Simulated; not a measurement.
# V_N (0) in a 210-atom cell of Si3N4 (P6_3/m), part 2 of 2

Wanted: the geometry of V_N at charge 0 in Si3N4 (P6_3/m), and the states that it brings. We take a cell of 210 host atoms with 1 N taken out.

Plane-wave PAW DFT, PBEsol and HSE06; relaxation and single points of a defect supercell.

So far. Step 3 (Single point): The largest moments in the atoms' spheres: Si142 0.08, Si101 0.04, N149 0.03, N166 0.03, N83 0.03, N116 0.03 μB.

## (4) Levels and charges at this geometry

Level of this step: plane-wave PAW DFT, PBEsol; single point of a supercell; PAW set soft_1.

This run also reports how far each state near the gap is spread, and the spin density at the nuclei.

The sampling is now one point at (¼, ¼, ¼).

Contents of q0_M1.quarter/input.yaml:

```yaml
crystal:
  checkpoint: "../q0_M1.relax.run"
  host: checkpoint
basis:
  ecutwfc: 420
  xc_grid: 2
hamiltonian:
  xc: pbesol
  pseudopotentials: { kind: paw, paw: { folder: soft_1 }, xc_functional: pbe }
kpoints:
  mp_grid: { grid: [1, 1, 1], shift: [0.25, 0.25, 0.25] }
magnetization:
  spin_polarized: true
  initial_magnetization: 1
  spin_locking: { lock_magnetization: hard }
scf:
  occupations: { method: fixed }
  max_iter: 60
output:
  forces: true
  charged_corrections:
    epsilon: [4.29, 4.29, 4.37]
    static_epsilon: [8.29, 8.29, 8.25]
    defect_position: [0.576408, 0.453209, 0.55]
  eigenvalues: true
  eigenstates: { localisation: true }
  efg: {}
checkpoint:
  read: "../q0_M1.relax.run"
  write: "../q0_M1.quarter.run"
  compress: false
  write_wavefunctions: false
  write_every: 100000
```

Run with:

```console
$ dft run input.yaml --threads 32 --pin off --max-ram 84787MiB --backend cuda --events-out ev --progress --plain --runs-dir out --max-vram 78GiB
```

Numbers of over 12 decimals in the logs are rounded to 6 here.

The log of the run:

```text
[...]
GPU FFT provider: cuFFT
GPU libraries: cuBLAS 13.8.1, cuFFT 12.4.0, cuSOLVER 12.3.2
[...]
Crystal: 209 atoms, lattice volume = 2197.712 Å³
Basis set: ecut = 420 eV, 42889 PW (Γ), exchange–correlation on 180×180×200 points (8 copies of the dense FFT grid, shifted against one another)
Bands: 687, of which v1, the nominal top of the filled ones, is band 478 counted from 1 (477 counted from 0)
Symmetry: 1 space group operations
[...]
k-points: 1
[...]
GPU buffer pool allocated for 810000 grid points (all kernels)
[...]
SCF iter   1: F=—  HF=-101223.345381 eV  |Δ(HF+E_count)|=         —  Δρ=8.56e-7 (↑8.45e-7 ↓8.56e-7)  dr2=6.97e-8  dr2_m=7.68e-10  M=1.000 μB ∫|m|=1.064 μB  Hψ=3204
[...]
SCF iter   2: F=-101223.345381 eV  HF=-101223.345381 eV  |Δ(HF+E_count)|=   3.48e-9  Δρ=6.40e-7 (↑6.36e-7 ↓6.40e-7)  dr2=4.08e-8  dr2_m=4.63e-10  M=1.000 μB ∫|m|=1.064 μB  Hψ=2287
SCF 1 converged in 2 iterations: F = -101223.345381 eV  dr2 = 4.08e-8
[...]
SCF converged after 2 iterations
Magnetization: 1.0000 μB (478.0000 up, 477.0000 down)
Absolute magnetization: 1.0661 μB (∫|ρ↑−ρ↓|, with the PAW one-centre terms)
[...]
Per-site moments (μB) at R_I (Å): [(-3.757109212182765e-7, 0.714700), (4.00649194226865e-6, 0.715214), (8.851110288094889e-8, 0.714832), [... 6 left out ...]
Free energy (F): -101223.345381 eV
[...]
Internal energy: -101223.345381 eV  (E = F + TS)
E sigma→0 (E₀):  -101223.345381 eV
Fermi energy:    9.574804 (↑ 9.574804, ↓ 7.860788) eV
[...]
--- Forces (eV/Å), atoms counted from 1 ---
  atom   1  Si     0.00003445     0.00050723    -0.00058954
  atom   2  Si    -0.00076489     0.00100228     0.00141691
  [... 4 atoms left out ...]
  [... 203 more lines of this table ...]
  max |Σ_I F_I| component: 8.91e-5 eV/Å
--- PAW observables at the nuclei: V_zz in 10²¹ V/m², potentials from the cell's mean, atoms counted from 1 ---
  [...]
--- Band table (eV) ---
[...]
```

Wall time 7.9 s (1 × NVIDIA GB200 with 32 threads of Arm Neoverse V2, shared host); peak memory 3 GiB.

States next to the filling edge at the first k-point, on the run's own zero (eigenstates.tsv). The participation number counts the atoms that a state is spread over, of 209; bands count from 0.

```
spin  band  energy (eV)  occupation  participation  largest share on  share
down   471        7.662        1.00           33.6               N24   0.08
down   472        7.774        1.00           47.1              N187   0.06
down   473        7.795        1.00           36.1              N147   0.05
down   474        7.807        1.00           83.4              N191   0.04
down   475        7.854        1.00           90.9               N24   0.03
down   476        7.861        1.00           60.6              N107   0.04
down   477       10.335        0.00            7.4             Si142   0.29
down   478       11.336        0.00            9.0              Si98   0.23
down   479       12.044        0.00           15.6              Si98   0.19
down   480       12.612        0.00          169.9              Si85   0.01
down   481       12.626        0.00          169.9             Si168   0.01
  up   472        7.765        1.00           44.5              N187   0.07
  up   473        7.794        1.00           37.0              N147   0.05
  up   474        7.803        1.00           87.2               N62   0.03
  up   475        7.852        1.00          106.1               N24   0.03
  up   476        7.857        1.00           59.6              N107   0.04
  up   477        9.575        1.00            7.6             Si142   0.28
  up   478       11.174        0.00            9.0              Si98   0.23
  up   479       11.887        0.00           14.0              Si98   0.20
  up   480       12.607        0.00          178.3              Si85   0.01
  up   481       12.621        0.00          175.7             Si127   0.01
  up   482       12.637        0.00          183.1              Si55   0.01
```

Under PBEsol at one point at (¼, ¼, ¼), the highest filled state is spin up, spread over 8 of 209 atoms, and the lowest empty one, 0.76 eV above it, is spin down, spread over 7 of 209 atoms.

The largest moments in the atoms' spheres: Si142 0.08, Si101 0.04, N149 0.03, N166 0.03, N83 0.03, N116 0.03 μB.

Contact couplings A = (2/3) μ0 ge μB gN μN ρs / (2S h), for each element's most abundant magnetic isotope:

```
 atom  isotope  distance from the centre (Å)  contact spin density (e/Å³)  A (MHz)
Si142     29Si                          1.77                         4.84   -636.9
Si101     29Si                          1.65                         2.22   -292.2
Si184     29Si                          4.51                        0.216    -28.5
 Si59     29Si                          4.50                        0.201    -26.5
  N83      14N                          2.99                        0.393     18.8
 N166      14N                          2.99                        0.367     17.6
Si137     29Si                          4.41                        0.116    -15.3
 N116      14N                          2.81                        0.304     14.6
 N164      14N                          2.80                        0.241     11.5
 Si98     29Si                          1.51                       0.0869    -11.4
```

## (5) Single point

Defect states can disperse in a cell of this size, so the energy is taken again at a 2×2×2 shifted mesh, on the relaxed structure.

The sampling is now a 2×2×2 shifted mesh.

q0_M1.mesh/input.yaml, as its differences from q0_M1.quarter/input.yaml of step 4:

```diff
@@ -10,3 +10,3 @@
 kpoints:
-  mp_grid: { grid: [1, 1, 1], shift: [0.25, 0.25, 0.25] }
+  mp_grid: { grid: [2, 2, 2], shift: [0.5, 0.5, 0.5] }
 magnetization:
@@ -25,7 +25,5 @@
   eigenvalues: true
-  eigenstates: { localisation: true }
-  efg: {}
 checkpoint:
   read: "../q0_M1.relax.run"
-  write: "../q0_M1.quarter.run"
+  write: "../q0_M1.mesh.run"
   compress: false
```

The log of the run:

```text
[...]
GPU FFT provider: cuFFT
GPU libraries: cuBLAS 13.8.1, cuFFT 12.4.0, cuSOLVER 12.3.2
[...]
Crystal: 209 atoms, lattice volume = 2197.712 Å³
Basis set: ecut = 420 eV, 42889 PW (Γ), exchange–correlation on 180×180×200 points (8 copies of the dense FFT grid, shifted against one another)
Bands: 687, of which v1, the nominal top of the filled ones, is band 478 counted from 1 (477 counted from 0)
Symmetry: 1 space group operations
[...]
k-points: 4 of 8 (time reversal used)
[...]
GPU buffer pool allocated for 810000 grid points (all kernels)
[...]
SCF iter   5: F=-101223.349683 eV  HF=-101223.349683 eV  |Δ(HF+E_count)|=   4.54e-8  Δρ=2.25e-7 (↑2.21e-7 ↓2.25e-7)  dr2=6.53e-9  dr2_m=2.69e-11  M=1.000 μB ∫|m|=1.063 μB  Hψ=12022
SCF 1 converged in 5 iterations: F = -101223.349683 eV  dr2 = 6.53e-9
[...]
SCF converged after 5 iterations
Magnetization: 1.0000 μB (478.0000 up, 477.0000 down)
Absolute magnetization: 1.0654 μB (∫|ρ↑−ρ↓|, with the PAW one-centre terms)
[...]
Per-site moments (μB) at R_I (Å): [(-5.954632250943088e-7, 0.714700), (3.3130578412892947e-6, 0.715214), (-1.4848942312784207e-7, 0.714832), [... 6 left out ...]
Free energy (F): -101223.349683 eV
[...]
Internal energy: -101223.349683 eV  (E = F + TS)
E sigma→0 (E₀):  -101223.349683 eV
Fermi energy:    9.573526 (↑ 9.573526, ↓ 7.989870) eV
[...]
--- Forces (eV/Å), atoms counted from 1 ---
  atom   1  Si     0.00111534     0.00018216    -0.00014734
  atom   2  Si     0.00015421     0.00016465     0.00126313
  [... 4 atoms left out ...]
  [... 203 more lines of this table ...]
  max |Σ_I F_I| component: 9.75e-6 eV/Å
--- Band table (eV; the first three rows and the last of 8) ---
[...]
```

Wall time 7.7 s (1 × NVIDIA GB200 with 32 threads); peak memory 2.1 GiB; 45 s of CPU time.

Under PBEsol at a 2×2×2 shifted mesh the largest force component on this structure is 0.01 eV/Å. Filled and empty levels lie 0.75 eV apart.

The largest moments in the atoms' spheres: Si142 0.08, Si101 0.04, N149 0.03, N166 0.03, N83 0.03, N116 0.03 μB.

## (6) Levels and charges at this geometry, HSE06

Exact exchange opens the gap and lessens the self-interaction that spreads bound carriers; this run is a single point, since a relaxation would cost many times more. This run also reports how far each state near the gap is spread, and the spin density at the nuclei.

The sampling is now the zone centre alone.

Contents of q0_M1.hyb/input.yaml:

```yaml
crystal:
  checkpoint: "../q0_M1.relax.run"
  host: checkpoint
basis:
  ecutwfc: 420
  xc_grid: 2
hamiltonian:
  xc: hse06
  pseudopotentials: { kind: paw, paw: { folder: soft_1 } }
kpoints:
  mp_grid: { grid: [1, 1, 1] }
magnetization:
  spin_polarized: true
  initial_magnetization: 1
  spin_locking: { lock_magnetization: hard }
scf:
  occupations: { method: fixed }
  max_iter: 60
output:
  forces: true
  charged_corrections:
    epsilon: [4.29, 4.29, 4.37]
    static_epsilon: [8.29, 8.29, 8.25]
    defect_position: [0.576408, 0.453209, 0.55]
  eigenvalues: true
  eigenstates: { localisation: true }
  efg: {}
checkpoint:
  read: "../q0_M1.relax.run"
  write: "../q0_M1.hyb.run"
  compress: false
  write_wavefunctions: false
  write_every: 100000
```

The log of the run:

```text
[...]
Warning: checkpoint.read: hamiltonian.xc differs: saved pbesol, current hse06; the SCF iterates under this deck's functional from the saved state
[...]
davidson cushion auto → on  (no smearing: the cushion is to keep the highest requested band from converging to the state above it; pin scf.eigensolver.cushion to override)
[...]
Crystal: 209 atoms, lattice volume = 2197.712 Å³
Basis set: ecut = 420 eV, 42889 PW (Γ), exchange–correlation on 180×180×200 points (8 copies of the dense FFT grid, shifted against one another)
Bands: 687, of which v1, the nominal top of the filled ones, is band 478 counted from 1 (477 counted from 0)
Symmetry: 1 space group operations
[...]
k-points: 1
[...]
hybrid SCF converged: 2 outer / 14 inner (+6 warm-up), last move |dexx| = 4.41e-6 eV, tail = 1.86e-8 eV
Magnetization: 1.0000 μB (478.0000 up, 477.0000 down)
Absolute magnetization: 1.1247 μB (∫|ρ↑−ρ↓|, with the PAW one-centre terms)
[...]
Per-site moments (μB) at R_I (Å): [(-9.095241741933626e-7, 0.714700), (3.516457524321976e-7, 0.715214), (-4.285306425712928e-7, 0.714832), [... 6 left out ...]
Free energy (F): -103187.039178 eV
[...]
Internal energy: -103187.039178 eV  (E = F + TS)
E sigma→0 (E₀):  -103187.039178 eV
Fermi energy:    9.005240 (↑ 9.005240, ↓ 7.248122) eV
[...]
--- Forces (eV/Å), atoms counted from 1 ---
  atom   1  Si    -0.03340655    -0.02201612     0.00517294
  atom   2  Si    -0.03727271    -0.02018760     0.00434382
  [... 4 atoms left out ...]
  [... 203 more lines of this table ...]
  max |Σ_I F_I| component: 1.20e-5 eV/Å
[...]
--- Band table (eV) ---
[...]
```

Wall time 35 s (1 × NVIDIA GB200 with 32 threads); peak memory 3.8 GiB; 4.9 min of CPU time.

Under HSE06 at the zone centre alone the largest force component on this structure is 0.37 eV/Å, so it isn't at rest in these settings.

Under HSE06 at the zone centre alone, the highest filled state is spin up, spread over 7 of 209 atoms, and the lowest empty one, 1.91 eV above it, is spin down, spread over 7 of 209 atoms.

The largest moments in the atoms' spheres: Si142 0.09, Si101 0.04, N149 0.03, N166 0.03, N83 0.03, N116 0.03 μB.

Contact couplings A = (2/3) μ0 ge μB gN μN ρs / (2S h), for each element's most abundant magnetic isotope:

```
 atom  isotope  distance from the centre (Å)  contact spin density (e/Å³)  A (MHz)
Si142     29Si                          1.77                         5.26   -692.1
Si101     29Si                          1.65                         2.23   -294.2
Si184     29Si                          4.51                        0.169    -22.2
 Si59     29Si                          4.50                        0.151    -19.9
  N83      14N                          2.99                        0.401     19.2
```

## (7) Single point

Exact exchange opens the gap and lessens the self-interaction that spreads bound carriers; this run is a single point, since a relaxation would cost many times more.

The sampling is now one point at (¼, ¼, ¼).

q0_M1.hybq/input.yaml, as its differences from q0_M1.hyb/input.yaml of step 6:

```diff
@@ -10,3 +10,3 @@
 kpoints:
-  mp_grid: { grid: [1, 1, 1] }
+  mp_grid: { grid: [1, 1, 1], shift: [0.25, 0.25, 0.25] }
 magnetization:
@@ -25,7 +25,5 @@
   eigenvalues: true
-  eigenstates: { localisation: true }
-  efg: {}
 checkpoint:
   read: "../q0_M1.relax.run"
-  write: "../q0_M1.hyb.run"
+  write: "../q0_M1.hybq.run"
   compress: false
```

The log of the run:

```text
[...]
Warning: kpoints.mp_grid.shift: disabling space-group detection — at a shift other than 0 and half a step a hybrid functional's run that is held to the crystal's symmetry can end above its lowest state, and by default nothing tells of it, so the full k-mesh [...]
[...]
Crystal: 209 atoms, lattice volume = 2197.712 Å³
Basis set: ecut = 420 eV, 42889 PW (Γ), exchange–correlation on 180×180×200 points (8 copies of the dense FFT grid, shifted against one another)
Bands: 687, of which v1, the nominal top of the filled ones, is band 478 counted from 1 (477 counted from 0)
Symmetry: 1 space group operations
k-points: 1
[...]
SCF iter   6: F=-103137.861776 eV  HF=-103137.861775 eV  |Δ(HF+E_count)|=   7.72e-6  Δρ=1.14e-5 (↑1.14e-5 ↓1.07e-5)  dr2=6.52e-6  dr2_m=4.98e-7  M=1.000 μB ∫|m|=1.079 μB  Hψ=3971
[...]
SCF iter   8: F=-103187.171861 eV  HF=-103187.171861 eV  |Δ(HF+E_count)|=   1.32e-9  Δρ=9.31e-8 (↑9.17e-8 ↓9.31e-8)  dr2=8.47e-10  dr2_m=4.64e-11  M=1.000 μB ∫|m|=1.119 μB sched 1.00e-12)  Hψ=3529
SCF 3 converged in 8 iterations: F = -103187.171861 eV  dr2 = 8.47e-10
[...]
Magnetization: 1.0000 μB (478.0000 up, 477.0000 down)
Absolute magnetization: 1.1233 μB (∫|ρ↑−ρ↓|, with the PAW one-centre terms)
[...]
Per-site moments (μB) at R_I (Å): [(-6.568980708642322e-7, 0.714700), (2.232626662585063e-6, 0.715214), (-3.5208139274389433e-7, 0.714832), [... 6 left out ...]
Free energy (F): -103187.171862 eV
[...]
Internal energy: -103187.171862 eV  (E = F + TS)
E sigma→0 (E₀):  -103187.171862 eV
Fermi energy:    8.991092 (↑ 8.991092, ↓ 7.021733) eV
[...]
--- Forces (eV/Å), atoms counted from 1 ---
  atom   1  Si    -0.03492495    -0.02592662     0.00407426
  atom   2  Si    -0.03717458    -0.02225072     0.00386102
  [... 4 atoms left out ...]
  [... 203 more lines of this table ...]
  max |Σ_I F_I| component: 1.02e-5 eV/Å
--- Band table (eV) ---
[...]
```

Wall time 56 s (1 × NVIDIA GB200 with 32 threads); peak memory 7.8 GiB.

Under HSE06 at one point at (¼, ¼, ¼) the largest force component on this structure is 0.38 eV/Å, so it isn't at rest in these settings. Filled and empty levels lie 1.90 eV apart, against 0.76 eV under PBEsol at the same k-points.

The largest moments in the atoms' spheres: Si142 0.09, Si101 0.04, N149 0.03, N166 0.03, N83 0.03, N116 0.03 μB.

From the caveats of place-levels on the HSE06 run of this state at one point at (¼, ¼, ¼), each cut to its opening words:

- charge 0 (1 μB): flagged: stability check not made

## (8) What came out

| Property | Result |
| --- | --- |
| charge | 0 |
| total moment | 1.00 μB, locked in the input |
| energy gained in the first finished relaxation of this state as set up | 5.83 eV, from the randomly displaced start |
| largest displacement from the ideal sites (PBEsol) | 0.24 Å |
| atoms nearest to the centre (PBEsol) | Si 1.51, Si 1.65, Si 1.77, N 2.66, N 2.69, N 2.72, N 2.76 Å |
| largest moment in an atom's sphere (PBEsol, zone centre alone) | 0.08 μB on Si142, 1.8 Å from the centre |
| highest filled state at the first k-point (PBEsol, one point at (¼, ¼, ¼)) | spin up, spread over 8 of 209 atoms |
| lowest empty state at the first k-point (PBEsol, one point at (¼, ¼, ¼)) | 0.76 eV above it, spin down, spread over 7 of 209 atoms |
| largest moment in an atom's sphere (PBEsol, one point at (¼, ¼, ¼)) | 0.08 μB on Si142, 1.8 Å from the centre |
| largest contact hyperfine coupling (PBEsol, one point at (¼, ¼, ¼)) | -637 MHz (29Si, Si142) |
| largest moment in an atom's sphere (PBEsol, 2×2×2 shifted mesh) | 0.08 μB on Si142, 1.8 Å from the centre |
| highest filled state at the first k-point (HSE06, zone centre alone) | spin up, spread over 7 of 209 atoms |
| lowest empty state at the first k-point (HSE06, zone centre alone) | 1.91 eV above it, spin down, spread over 7 of 209 atoms |
| largest moment in an atom's sphere (HSE06, zone centre alone) | 0.09 μB on Si142, 1.8 Å from the centre |
| largest moment in an atom's sphere (HSE06, one point at (¼, ¼, ¼)) | 0.09 μB on Si142, 1.8 Å from the centre |

What this shows: At charge 0 the cell relaxes by 5.83 eV from its start (a figure that depends in part on that start) in its first finished relaxation; after the last one (PBEsol) atoms stand up to 0.24 Å from the ideal sites; at the first k-point (PBEsol, one point at (¼, ¼, ¼)) the highest filled state is spread over 8 of 209 atoms and the lowest empty one lies 0.76 eV above it. place-levels (HSE06) holds charge 0 at 1 μB, and puts (+1/0) at 2.49 eV above the valence top, with a gap of 5.78 eV. The energy fell by 5.826 eV from the randomly displaced start; against the sites as typed, Si98 ends farthest off, by 0.24 Å. Under HSE06 at the zone centre alone the largest force component on this structure is 0.37 eV/Å, so it isn't at rest in these settings. What this leaves open (PBEsol results): one k-point off the zone centre stands for the whole zone; PBEsol makes the gap too small and tends to spread out bound carriers.

[Logs are printed without paths, hosts, clocks, repeated set-up lines and the standing remarks that a program may print on its own settings, such as how far it seeks lower states.]

[Hosts, paths, dates, database ids (printed as entryN), source tags and the programs' standing remarks are cut or masked in the printed files.]

[A defect's name tells the site on which it was built; relaxed atoms can leave that site.]

[For some hosts the program warned that the k-mesh of the response run may be too coarse for force constants and the static dielectric constant; such warnings are not shown here.]
